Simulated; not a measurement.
## Charge state 0 of I_N in Li9S3N (Pm-3m)

One charge state (0) of a substitutional impurity in Li9S3N (Pm-3m), run in a cell of 104 host atoms with 1 N taken out and 1 I put in.

Calculated with an electronic-structure code; plane-wave PAW DFT, PBEsol; relaxation and single points of a defect supercell.

## Step 1: The starting structure

The cell holds 104 atoms: 72 Li, 24 S, 7 N and 1 I. Its edges and angles: a = 10.909 Å, b = 10.909 Å, c = 10.909 Å, α = 90.0°, β = 90.0°, γ = 90.0°. It derives from Li9S3N (space group Pm-3m). Nearest the centre at fractional (0.500, 0.500, 0.500): I104 at 0.00 Å, Li3 at 2.05 Å, Li27 at 2.05 Å, Li19 at 2.05 Å, Li60 at 2.05 Å, Li93 at 2.05 Å, Li69 at 2.05 Å, Li44 at 2.05 Å.

Known beforehand: the electronic dielectric constant, 4.54, and the static one, 11.18, from a response run on this crystal (DFPT, PBEsol) at that run's own cell.

The cell's shortest repeat is 10.9 Å.

## Step 2: Relaxation, PBEsol

Random displacements of about 0.05 Å break the site symmetry at the start, so that the relaxation can reach a distorted minimum if there is one. Forces are taken at one point at (¼, ¼, ¼).

Input file q0.relax/input.yaml:

```yaml
crystal:
  lattice:
    - [10.90945604, 0.0, 0.0]
    - [0.0, 10.90945604, 0.0]
    - [0.0, 0.0, 10.90945604]
  atoms:
    - { symbol: Li, position: [0.39151863, 0.10848137, 0.39151863] }
    - { symbol: Li, position: [0.10848137, 0.10848137, 0.10848137] }
    - { symbol: Li, position: [0.39151863, 0.39151863, 0.39151863] }
    - { symbol: Li, position: [0.10848137, 0.39151863, 0.10848137] }
    - { symbol: Li, position: [0.39151863, 0.10848137, 0.10848137] }
    - { symbol: Li, position: [0.39151863, 0.39151863, 0.10848137] }
    - { symbol: Li, position: [0.25, 0.25, 0.25] }
    - { symbol: Li, position: [0.10848137, 0.39151863, 0.39151863] }
    - { symbol: Li, position: [0.10848137, 0.10848137, 0.39151863] }
    - { symbol: S, position: [0.25, 0.25, 0.0] }
    - { symbol: S, position: [0.0, 0.25, 0.25] }
    - { symbol: S, position: [0.25, 0.0, 0.25] }
    - { symbol: "N", position: [0.0, 0.0, 0.0] }
    - { symbol: Li, position: [0.39151863, 0.10848137, 0.89151863] }
    - { symbol: Li, position: [0.10848137, 0.10848137, 0.60848137] }
    - { symbol: Li, position: [0.39151863, 0.39151863, 0.89151863] }
    - { symbol: Li, position: [0.10848137, 0.39151863, 0.60848137] }
    - { symbol: Li, position: [0.39151863, 0.10848137, 0.60848137] }
    - { symbol: Li, position: [0.39151863, 0.39151863, 0.60848137] }
    - { symbol: Li, position: [0.25, 0.25, 0.75] }
    - { symbol: Li, position: [0.10848137, 0.39151863, 0.89151863] }
    - { symbol: Li, position: [0.10848137, 0.10848137, 0.89151863] }
    - { symbol: S, position: [0.25, 0.25, 0.5] }
    - { symbol: S, position: [0.0, 0.25, 0.75] }
    - { symbol: S, position: [0.25, 0.0, 0.75] }
    - { symbol: "N", position: [0.0, 0.0, 0.5] }
    - { symbol: Li, position: [0.39151863, 0.60848137, 0.39151863] }
    - { symbol: Li, position: [0.10848137, 0.60848137, 0.10848137] }
    - { symbol: Li, position: [0.39151863, 0.89151863, 0.39151863] }
    - { symbol: Li, position: [0.10848137, 0.89151863, 0.10848137] }
    - { symbol: Li, position: [0.39151863, 0.60848137, 0.10848137] }
    - { symbol: Li, position: [0.39151863, 0.89151863, 0.10848137] }
    - { symbol: Li, position: [0.25, 0.75, 0.25] }
    - { symbol: Li, position: [0.10848137, 0.89151863, 0.39151863] }
    - { symbol: Li, position: [0.10848137, 0.60848137, 0.39151863] }
    - { symbol: S, position: [0.25, 0.75, 0.0] }
    - { symbol: S, position: [0.0, 0.75, 0.25] }
    - { symbol: S, position: [0.25, 0.5, 0.25] }
    - { symbol: "N", position: [0.0, 0.5, 0.0] }
    - { symbol: Li, position: [0.39151863, 0.60848137, 0.89151863] }
    - { symbol: Li, position: [0.10848137, 0.60848137, 0.60848137] }
    - { symbol: Li, position: [0.39151863, 0.89151863, 0.89151863] }
    - { symbol: Li, position: [0.10848137, 0.89151863, 0.60848137] }
    - { symbol: Li, position: [0.39151863, 0.60848137, 0.60848137] }
    - { symbol: Li, position: [0.39151863, 0.89151863, 0.60848137] }
    - { symbol: Li, position: [0.25, 0.75, 0.75] }
    - { symbol: Li, position: [0.10848137, 0.89151863, 0.89151863] }
    - { symbol: Li, position: [0.10848137, 0.60848137, 0.89151863] }
    - { symbol: S, position: [0.25, 0.75, 0.5] }
    - { symbol: S, position: [0.0, 0.75, 0.75] }
    - { symbol: S, position: [0.25, 0.5, 0.75] }
    - { symbol: "N", position: [0.0, 0.5, 0.5] }
    - { symbol: Li, position: [0.89151863, 0.10848137, 0.39151863] }
    - { symbol: Li, position: [0.60848137, 0.10848137, 0.10848137] }
    - { symbol: Li, position: [0.89151863, 0.39151863, 0.39151863] }
    - { symbol: Li, position: [0.60848137, 0.39151863, 0.10848137] }
    - { symbol: Li, position: [0.89151863, 0.10848137, 0.10848137] }
    - { symbol: Li, position: [0.89151863, 0.39151863, 0.10848137] }
    - { symbol: Li, position: [0.75, 0.25, 0.25] }
    - { symbol: Li, position: [0.60848137, 0.39151863, 0.39151863] }
    - { symbol: Li, position: [0.60848137, 0.10848137, 0.39151863] }
    - { symbol: S, position: [0.75, 0.25, 0.0] }
    - { symbol: S, position: [0.5, 0.25, 0.25] }
    - { symbol: S, position: [0.75, 0.0, 0.25] }
    - { symbol: "N", position: [0.5, 0.0, 0.0] }
    - { symbol: Li, position: [0.89151863, 0.10848137, 0.89151863] }
    - { symbol: Li, position: [0.60848137, 0.10848137, 0.60848137] }
    - { symbol: Li, position: [0.89151863, 0.39151863, 0.89151863] }
    - { symbol: Li, position: [0.60848137, 0.39151863, 0.60848137] }
    - { symbol: Li, position: [0.89151863, 0.10848137, 0.60848137] }
    - { symbol: Li, position: [0.89151863, 0.39151863, 0.60848137] }
    - { symbol: Li, position: [0.75, 0.25, 0.75] }
    - { symbol: Li, position: [0.60848137, 0.39151863, 0.89151863] }
    - { symbol: Li, position: [0.60848137, 0.10848137, 0.89151863] }
    - { symbol: S, position: [0.75, 0.25, 0.5] }
    - { symbol: S, position: [0.5, 0.25, 0.75] }
    - { symbol: S, position: [0.75, 0.0, 0.75] }
    - { symbol: "N", position: [0.5, 0.0, 0.5] }
    - { symbol: Li, position: [0.89151863, 0.60848137, 0.39151863] }
    - { symbol: Li, position: [0.60848137, 0.60848137, 0.10848137] }
    - { symbol: Li, position: [0.89151863, 0.89151863, 0.39151863] }
    - { symbol: Li, position: [0.60848137, 0.89151863, 0.10848137] }
    - { symbol: Li, position: [0.89151863, 0.60848137, 0.10848137] }
    - { symbol: Li, position: [0.89151863, 0.89151863, 0.10848137] }
    - { symbol: Li, position: [0.75, 0.75, 0.25] }
    - { symbol: Li, position: [0.60848137, 0.89151863, 0.39151863] }
    - { symbol: Li, position: [0.60848137, 0.60848137, 0.39151863] }
    - { symbol: S, position: [0.75, 0.75, 0.0] }
    - { symbol: S, position: [0.5, 0.75, 0.25] }
    - { symbol: S, position: [0.75, 0.5, 0.25] }
    - { symbol: "N", position: [0.5, 0.5, 0.0] }
    - { symbol: Li, position: [0.89151863, 0.60848137, 0.89151863] }
    - { symbol: Li, position: [0.60848137, 0.60848137, 0.60848137] }
    - { symbol: Li, position: [0.89151863, 0.89151863, 0.89151863] }
    - { symbol: Li, position: [0.60848137, 0.89151863, 0.60848137] }
    - { symbol: Li, position: [0.89151863, 0.60848137, 0.60848137] }
    - { symbol: Li, position: [0.89151863, 0.89151863, 0.60848137] }
    - { symbol: Li, position: [0.75, 0.75, 0.75] }
    - { symbol: Li, position: [0.60848137, 0.89151863, 0.89151863] }
    - { symbol: Li, position: [0.60848137, 0.60848137, 0.89151863] }
    - { symbol: S, position: [0.75, 0.75, 0.5] }
    - { symbol: S, position: [0.5, 0.75, 0.75] }
    - { symbol: S, position: [0.75, 0.5, 0.75] }
    - { symbol: I, position: [0.5, 0.5, 0.5] }
  host:
    repeats: [2, 2, 2]
    atoms:
      - { symbol: Li, position: [0.78303726, 0.21696274, 0.78303726] }
      - { symbol: Li, position: [0.21696274, 0.21696274, 0.21696274] }
      # ... 11 more atoms of the perfect host
basis:
  ecutwfc: 420
  xc_grid: 2
hamiltonian:
  xc: pbesol
kpoints:
  mp_grid: { grid: [1, 1, 1], shift: [0.25, 0.25, 0.25] }
scf:
  occupations: { method: fixed }
  max_iter: 100
output:
  forces: true
  charged_corrections:
    epsilon: 4.54
    static_epsilon: 11.18
    defect_position: [0.5, 0.5, 0.5]
relax:
  f_tol: 0.02
  max_steps: 80
  random_displacement: { amplitude: 0.05, seed: 9115 }
checkpoint:
  write: "../q0.relax.run"
  compress: false
  write_wavefunctions: true
  write_every: 100000
```

Command:

```
> dft run input.yaml --threads 4 --pin off --max-ram 7536MiB --backend cpu --events-out ev --progress --plain --runs-dir out
```

Numbers of over 12 decimals in the logs are rounded to 6 here.

Log:

```text
[... repeated set-up lines and file paths are left out, and long positions are rounded to six places ...]
Engine: dft, x86_64-unknown-linux-gnu
Pseudopotentials: kind: paw
Pseudopotential: Li, paw, valence charge 3, recommended cutoff 420 eV (normal), Li.paw
Pseudopotential: S, paw, valence charge 6, recommended cutoff 420 eV (normal), S.paw
Pseudopotential: N, paw, valence charge 5, recommended cutoff 420 eV (normal), N.paw
Pseudopotential: I, paw, valence charge 17, recommended cutoff 420 eV (normal), I.paw
Functional definition: PBEsol
  exchange = pbesol_x
  correlation = pbesol_c
Crystal: 104 atoms, lattice volume = 1298.402 Å³
Basis set: ecut = 420 eV, 25413 PW (Γ), exchange–correlation on 150×150×150 points (8 copies of the dense FFT grid, shifted against one another)
Bands: 310, of which v1, the nominal top of the filled ones, is band 206 counted from 1 (205 counted from 0)
Symmetry: 1 space group operations
k-points: 1
Non-local potential: Li, projectors of the file, l = 0: 3, l = 1: 2, l = 2: 1
Non-local potential: S, projectors of the file, l = 0: 2, l = 1: 2, l = 2: 2
Non-local potential: N, projectors of the file, l = 0: 2, l = 1: 2, l = 2: 1
Non-local potential: I, projectors of the file, l = 0: 2, l = 1: 2, l = 2: 2, l = 3: 2
PAW form: soft (Blöchl's): semilocal exchange-correlation on the pseudo side does not see the compensation charge
PAW frozen core: S, regenerated for the run's functional, and the local potential with it (the file was generated under x = pbe(κ = 0.804, μ = 0.219515), c = pbe(β = 0.066725))
PAW frozen core: N, regenerated for the run's functional, and the local potential with it (the file was generated under x = pbe(κ = 0.804, μ = 0.219515), c = pbe(β = 0.066725))
PAW frozen core: I, regenerated for the run's functional, and the local potential with it (the file was generated under x = pbe(κ = 0.804, μ = 0.219515), c = pbe(β = 0.066725))
PAW one-centre angular grid: Li, 110 points (default); XC on 64 Gauss nodes
PAW one-centre angular grid: S, 110 points (default); XC on 64 Gauss nodes
PAW one-centre angular grid: N, 110 points (default); XC on 64 Gauss nodes
PAW one-centre angular grid: I, 590 points (default); XC on 64 Gauss nodes
Initial density: superposition of atomic densities (neutral atoms: chi_scale 0, normalization atom), corrected by the library's trained network
Initial wavefunctions: pseudopotential atomic-orbital guess
Functional: x = pbesol(κ = 0.804, μ = 0.123457), c = pbesol(β = 0.046)
SCF iter   1: F=—  HF=-46033.677332 eV  |F-HF|=—  |Δ(HF+E_count)|=         —  Δρ=7.90e-3  dr2=2.35e0  ethr=1.77e-3  ⟨swp⟩=6.0  Hψ=904  notcnv=0  defer=102
preconditioner: auto → Resta (q_TF=auto, 2.253 Å⁻¹)  ε∞=3.4  [insulator: Δε(μ)=0.026 eV  Ē_g=10.750 eV  n_scr=250 (ndim 8)  ℏωp=16.5 eV  f_vac=0.000  ε∞_Penn≈3.4]
SCF iter   2: F=—  HF=-46033.252132 eV  |F-HF|=—  |Δ(HF+E_count)|=   4.25e-1  Δρ=5.65e-3  dr2=8.66e-1  ethr=5.70e-4  ⟨swp⟩=3.0  Hψ=428  notcnv=0  defer=100
SCF iter   3: F=—  HF=-46033.171342 eV  |F-HF|=—  |Δ(HF+E_count)|=   8.08e-2  Δρ=3.49e-3  dr2=3.78e-1  ethr=2.10e-4  ⟨swp⟩=3.0  Hψ=343  notcnv=0  defer=102
SCF iter   4: F=—  HF=-46033.127909 eV  |F-HF|=—  |Δ(HF+E_count)|=   4.34e-2  Δρ=2.37e-3  dr2=1.65e-1  ethr=9.16e-5  ⟨swp⟩=3.0  Hψ=214  notcnv=0  defer=102
SCF iter   5: F=—  HF=-46033.157886 eV  |F-HF|=—  |Δ(HF+E_count)|=   3.00e-2  Δρ=3.94e-3  dr2=4.92e-1  ethr=4.00e-5  ⟨swp⟩=3.0  Hψ=342  notcnv=0  defer=102  recentre
SCF iter   6: F=—  HF=-46033.129767 eV  |F-HF|=—  |Δ(HF+E_count)|=   2.81e-2  Δρ=3.46e-3  dr2=3.77e-1  ethr=4.00e-5  ⟨swp⟩=1.0  Hψ=318  notcnv=0  defer=102
SCF iter   7: F=—  HF=-46033.155100 eV  |F-HF|=—  |Δ(HF+E_count)|=   2.53e-2  Δρ=3.14e-3  dr2=3.08e-1  ethr=4.00e-5  ⟨swp⟩=3.0  Hψ=342  notcnv=0  defer=102
SCF iter   8: F=—  HF=-46033.152309 eV  |F-HF|=—  |Δ(HF+E_count)|=   2.79e-3  Δρ=3.06e-3  dr2=2.98e-1  ethr=4.00e-5  ⟨swp⟩=1.0  Hψ=210  notcnv=0  defer=102
SCF iter   9: F=—  HF=-46033.136995 eV  |F-HF|=—  |Δ(HF+E_count)|=   1.53e-2  Δρ=2.79e-3  dr2=2.49e-1  ethr=4.00e-5  ⟨swp⟩=1.0  Hψ=210  notcnv=0  defer=102
SCF iter  10: F=—  HF=-46033.123800 eV  |F-HF|=—  |Δ(HF+E_count)|=   1.32e-2  Δρ=3.06e-3  dr2=3.00e-1  ethr=4.00e-5  ⟨swp⟩=3.0  Hψ=215  notcnv=0  defer=101
SCF iter  11: F=—  HF=-46033.124460 eV  |F-HF|=—  |Δ(HF+E_count)|=   6.60e-4  Δρ=2.41e-3  dr2=1.85e-1  ethr=4.00e-5  ⟨swp⟩=1.0  Hψ=210  notcnv=0  defer=101
SCF iter  12: F=—  HF=-46033.121318 eV  |F-HF|=—  |Δ(HF+E_count)|=   3.14e-3  Δρ=6.99e-4  dr2=1.48e-2  ethr=4.00e-5  ⟨swp⟩=1.0  Hψ=210  notcnv=0  defer=101
SCF iter  13: F=—  HF=-46033.121285 eV  |F-HF|=—  |Δ(HF+E_count)|=   3.33e-5  Δρ=9.39e-4  dr2=2.70e-2  ethr=3.60e-6  ⟨swp⟩=1.0  Hψ=210  notcnv=0  defer=101
SCF iter  14: F=—  HF=-46033.121391 eV  |F-HF|=—  |Δ(HF+E_count)|=   1.06e-4  Δρ=1.45e-3  dr2=6.76e-2  ethr=3.60e-6  ⟨swp⟩=1.0  Hψ=210  notcnv=0  defer=102  recentre
SCF iter  15: F=—  HF=-46033.121764 eV  |F-HF|=—  |Δ(HF+E_count)|=   3.73e-4  Δρ=1.74e-3  dr2=9.65e-2  ethr=3.60e-6  ⟨swp⟩=1.0  Hψ=210  notcnv=0  defer=102
SCF iter  16: F=—  HF=-46033.121337 eV  |F-HF|=—  |Δ(HF+E_count)|=   4.27e-4  Δρ=1.12e-3  dr2=4.02e-2  ethr=3.60e-6  ⟨swp⟩=2.0  Hψ=213  notcnv=0  defer=100
SCF iter  17: F=—  HF=-46033.121212 eV  |F-HF|=—  |Δ(HF+E_count)|=   1.25e-4  Δρ=4.27e-4  dr2=5.66e-3  ethr=3.60e-6  ⟨swp⟩=1.0  Hψ=210  notcnv=0  defer=100
SCF iter  18: F=—  HF=-46033.120438 eV  |F-HF|=—  |Δ(HF+E_count)|=   7.74e-4  Δρ=5.21e-4  dr2=8.54e-3  ethr=1.37e-6  ⟨swp⟩=1.0  Hψ=310  notcnv=0  defer=100
SCF iter  19: F=—  HF=-46033.120427 eV  |F-HF|=—  |Δ(HF+E_count)|=   1.08e-5  Δρ=4.93e-4  dr2=7.68e-3  ethr=1.37e-6  ⟨swp⟩=1.0  Hψ=210  notcnv=0  defer=100
SCF iter  20: F=—  HF=-46033.120392 eV  |F-HF|=—  |Δ(HF+E_count)|=   3.50e-5  Δρ=1.06e-4  dr2=3.47e-4  ethr=1.37e-6  ⟨swp⟩=1.0  Hψ=210  notcnv=0  defer=100
SCF iter  21: F=-46033.120388 eV  HF=-46033.120390 eV  |F-HF|=1.58e-6  |Δ(HF+E_count)|=   2.54e-6  Δρ=1.14e-5  dr2=3.09e-6  ethr=2.43e-9  ⟨swp⟩=3.0  Hψ=782  notcnv=0
SCF 1 converged in 21 iterations: F = -46033.120388 eV  dr2 = 3.09e-6
  greatest PAW one-centre occupation: 1.000 electrons in one spin orbital (limit 2), on the Li atom at site 86 (counted from 0), in its partial waves of l = 0
relax step   1: F+E_penalty+E_count = -46033.12038798 eV  Δ(F+E_penalty+E_count) = +0.000e0 eV  max|allowed force component| = 3.781e0 eV/Å  Δτ_max = 0.0000 Å  (21 SCF iters, dr2 threshold 1.00e-5 eV, accepted)
[... the SCF cycles and remarks between the steps are left out from here to the last step ...]
relax step   2: F+E_penalty+E_count = -46038.82979931 eV  Δ(F+E_penalty+E_count) = -5.709e0 eV  max|allowed force component| = 1.717e0 eV/Å  Δτ_max = 0.1936 Å  (18 SCF iters, dr2 threshold 1.00e-4 eV, accepted)
relax step   3: F+E_penalty+E_count = -46041.26491507 eV  Δ(F+E_penalty+E_count) = -2.435e0 eV  max|allowed force component| = 4.958e-1 eV/Å  Δτ_max = 0.1949 Å  (16 SCF iters, dr2 threshold 1.00e-4 eV, accepted)
relax step   4: F+E_penalty+E_count = -46041.73407034 eV  Δ(F+E_penalty+E_count) = -4.692e-1 eV  max|allowed force component| = 2.930e-1 eV/Å  Δτ_max = 0.2000 Å  (8 SCF iters, dr2 threshold 2.05e-5 eV, accepted)
relax step   5: F+E_penalty+E_count = -46041.96311177 eV  Δ(F+E_penalty+E_count) = -2.290e-1 eV  max|allowed force component| = 6.840e-2 eV/Å  Δτ_max = 0.0714 Å  (6 SCF iters, dr2 threshold 7.16e-6 eV, accepted)
relax step   6: F+E_penalty+E_count = -46041.98217132 eV  Δ(F+E_penalty+E_count) = -1.906e-2 eV  max|allowed force component| = 2.861e-2 eV/Å  Δτ_max = 0.0253 Å  (8 SCF iters, accepted)
SCF iter   1: F=—  HF=-46041.989694 eV  |F-HF|=—  |Δ(HF+E_count)|=         —  Δρ=6.88e-4  dr2=1.23e-2  ethr=2.36e-5  ⟨swp⟩=5.0  Hψ=505  notcnv=0  defer=102
SCF iter   2: F=—  HF=-46041.987692 eV  |F-HF|=—  |Δ(HF+E_count)|=   2.00e-3  Δρ=3.79e-4  dr2=2.34e-3  ethr=2.98e-6  ⟨swp⟩=2.0  Hψ=422  notcnv=0  defer=102
SCF iter   3: F=—  HF=-46041.987302 eV  |F-HF|=—  |Δ(HF+E_count)|=   3.90e-4  Δρ=1.59e-4  dr2=6.62e-4  ethr=5.69e-7  ⟨swp⟩=2.0  Hψ=314  notcnv=0  defer=102
SCF iter   4: F=—  HF=-46041.987169 eV  |F-HF|=—  |Δ(HF+E_count)|=   1.34e-4  Δρ=3.09e-5  dr2=1.94e-5  ethr=1.61e-7  ⟨swp⟩=2.0  Hψ=310  notcnv=0  defer=102
SCF iter   5: F=—  HF=-46041.985861 eV  |F-HF|=—  |Δ(HF+E_count)|=   1.31e-3  Δρ=1.26e-5  dr2=2.94e-6  ethr=4.72e-9  ⟨swp⟩=2.0  Hψ=412  notcnv=0  defer=102
SCF iter   6: F=—  HF=-46041.985861 eV  |F-HF|=—  |Δ(HF+E_count)|=   2.02e-7  Δρ=9.31e-6  dr2=1.37e-6  ethr=7.12e-10  ⟨swp⟩=2.0  Hψ=315  notcnv=0  defer=102
SCF iter   7: F=-46041.985861 eV  HF=-46041.985861 eV  |F-HF|=1.05e-8  |Δ(HF+E_count)|=   2.00e-7  Δρ=2.07e-6  dr2=5.73e-8  ethr=2.43e-11  ⟨swp⟩=3.0  Hψ=964  notcnv=0
SCF 7 converged in 7 iterations: F = -46041.985861 eV  dr2 = 5.73e-8
relax step   7: F+E_penalty+E_count = -46041.98586104 eV  Δ(F+E_penalty+E_count) = -3.690e-3 eV  max|allowed force component| = 1.236e-2 eV/Å  Δτ_max = 0.0186 Å  (7 SCF iters, accepted)
NSCF: frozen V_eff on 1 k-points
the band table was solved once a step of the walk had ended and its energy, with any forces and stress, was formed, with the checks that follow a solve (1494 applications of the Hamiltonian). They found nothing against the state; [...]
SCF converged after 7 iterations
Free energy (F): -46041.985861 eV
Harris-Foulkes:  -46041.985861 eV  (|F-HF|=1.05e-8)
Internal energy: -46041.985861 eV  (E = F + TS)
E sigma→0 (E₀):  -46041.985861 eV
Fermi energy:    6.739015 eV
--- Per-component energies (eV) ---
  E_band       = -6277.631661
  E_kinetic    = 5337.365839
  E_local      = -14635.051846  (includes V_loc(G=0)·N_el)
  E_nonlocal   = -1465.218568
  E_hartree    = 4915.232103
  E_xc         = -3676.358720
  E_vxc        = -3831.135177  (∫ρ·V_xc dr)
  E_paw        = -21027.710600  (= ΣΔE_a)
  E_vpaw       = -1514.050444  (= ΣTr[D̂ρ^β])
  E_aug_tail   = 0.001941  (compensation charges beyond the density's cutoff)
  E_ewald      = -15492.341628
  E_core_change = 2.095617  (= ΣΔE_core)
  E_smearing   = -0.000000  (= −TS)
  E_closure    = -0.000000  (closes the sum)
  Σ components = -46041.985861   (vs F -46041.985861, Δ=0.00e0)
--- Forces (eV/Å), atoms counted from 1 ---
  atom   1  Li    -0.00836699     0.00023712     0.00858345
  atom   2  Li     0.00375169    -0.00149457     0.00104240
  atom   3  Li    -0.00427886    -0.00004096     0.00140415
  [... 15 atoms left out ...]
  atom  19  Li    -0.00777856    -0.00271222    -0.00357063
  [... 7 atoms left out ...]
  atom  27  Li    -0.00536485     0.00001682     0.00084180
  [... 16 atoms left out ...]
  atom  44  Li    -0.00764382     0.00222487    -0.00455834
  [... 6 atoms left out ...]
  atom  51  S      0.00424097     0.00113146     0.00088842
  [... 8 atoms left out ...]
  atom  60  Li     0.00617626    -0.00135721     0.00214393
  [... 8 atoms left out ...]
  atom  69  Li     0.00754175    -0.00184833    -0.00222704
  [... 17 atoms left out ...]
  atom  87  Li     0.00398636     0.00305422     0.00290276
  [... 5 atoms left out ...]
  atom  93  Li     0.00256658     0.00056874    -0.00065020
  [... 10 atoms left out ...]
  atom 104  I      0.00128777     0.00254227    -0.00237273
  max |Σ_I F_I| component: 3.46e-5 eV/Å
--- Band table (eV) ---
  k-point 0: bands = ["-41.8557", "-41.8544", "-41.8464", "-41.8355", [... 302 left out ...] "11.9966", "12.0552", "12.0875", "12.1205"]
--- Relaxed structure (7 steps of the walk, 7 accepted, 0 SCFs on fresh bases) ---
  F+E_penalty+E_count = -46041.98586104 eV   max|allowed force component| = 1.236e-2 eV/Å
  atoms:
    - { symbol: Li, position: [0.392894, 0.106617, 0.390118] }
    - { symbol: Li, position: [0.104965, 0.104604, 0.108584] }
    - { symbol: Li, position: [0.368414, 0.368024, 0.358745] }
    [... 15 atoms left out ...]
    - { symbol: Li, position: [0.367626, 0.366934, 0.641156] }
    [... 7 atoms left out ...]
    - { symbol: Li, position: [0.369072, 0.631971, 0.360221] }
    [... 16 atoms left out ...]
    - { symbol: Li, position: [0.368162, 0.630396, 0.641282] }
    [... 6 atoms left out ...]
    - { symbol: S, position: [0.244196, 0.499632, 0.755486] }
    [... 8 atoms left out ...]
    - { symbol: Li, position: [0.632140, 0.368177, 0.360104] }
    [... 8 atoms left out ...]
    - { symbol: Li, position: [0.630910, 0.367318, 0.641119] }
    [... 17 atoms left out ...]
    - { symbol: Li, position: [0.632502, 0.631720, 0.359661] }
    [... 5 atoms left out ...]
    - { symbol: Li, position: [0.631759, 0.631155, 0.641896] }
    [... 10 atoms left out ...]
    - { symbol: I, position: [0.500018, 0.499418, 0.500490] }
```

Elapsed: 2.1 min, on 4 threads of Intel Xeon Platinum 8223CL at 3.00GHz (Skylake/Cascade Lake), shared host; peak memory 2.5 GiB; 7.7 min of CPU time.

[end of part 1 of 3]

[Logs are printed without paths, hosts, clocks, repeated set-up lines and the standing remarks that a program may print on its own settings, such as how far it seeks lower states.]

[Hosts, paths, dates, database ids (printed as entryN), source tags and the programs' standing remarks are cut or masked in the printed files.]

[A defect's name tells the site on which it was built; relaxed atoms can leave that site.]

[For some hosts the program warned that the k-mesh of the response run may be too coarse for force constants and the static dielectric constant; such warnings are not shown here.]
